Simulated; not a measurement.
Two G0W0 runs on As2O3 (layers cut from the bulk crystal).

The cell holds 10 atoms: 4 As and 6 O. Its edges and angles: a = 8.659 Å, b = 4.534 Å, c = 26.400 Å, α = 90.0°, β = 90.0°, γ = 90.0°. It derives from As2O3. Vacuum lies along c.

```xyz
10
Lattice="8.6589 0.0000 0.0000 0.0000 4.5337 0.0000 0.0000 0.0000 26.4000" Properties=species:S:1:pos:R:3
As    3.2635    1.7664   12.3885
O     8.7278    0.8871   12.4600
O     4.4037    3.1533   12.4620
O     1.8944    2.6483   13.1934
As    7.5883    4.0333   12.3932
As    0.5297    1.7665   14.0068
O     6.2236    0.3814   13.2066
O     3.7142    0.8864   13.9380
O     8.0490    3.1539   13.9400
As    4.8544    4.0333   14.0115
```

The structure was relaxed with PBE-D3(BJ). The runs that relaxed it are not among those shown.

The first (start PBE, 2×4×1 mesh, 832 empty bands, screening to 50 eV, PAW set soft_1 files; 4 threads of Intel Xeon 6975P-C (Granite Rapids), shared host) gave, on its mesh: starting gap 4.03 eV, G0W0 gap 6.72 eV, mean of 1 + 4πα/V (set by the cell height) 1.33, 7.1 min.

Q: The second changes empty bands from 832 to 348 and screening cutoff (eV) from 50.0 to 28. What does it give?

It gave: starting gap 4.03 eV, G0W0 gap 6.92 eV, mean of 1 + 4πα/V (set by the cell height) 1.33, 97 s. The G0W0 gap moves by +0.20 eV, +0.00 eV from the start and +0.20 eV from the correction. Σc changes by −0.02 eV at the valence top and +0.17 eV at the conduction bottom, and Σx − Vxc between them by +0.00 eV.

Limits: not at the basis limit; coarse mesh for a sheet; no spin-orbit coupling.

[Paths, hosts, dates, memory and timing lines, banners, echoed tables and standing remarks are left out of the program output.]

[Logs are printed without paths, hosts, clocks, repeated set-up lines and the standing remarks that a program may print on its own settings, such as how far it seeks lower states.]

[Runs of the session that timed out or met a known fault of the program may be left out.]

[Cells called generated may have been cut or substituted from an entry of the Crystallography Open Database or the Materials Project.]

[Hosts, paths, dates, database ids (printed as entryN), source tags and the programs' standing remarks are cut or masked in the printed files.]
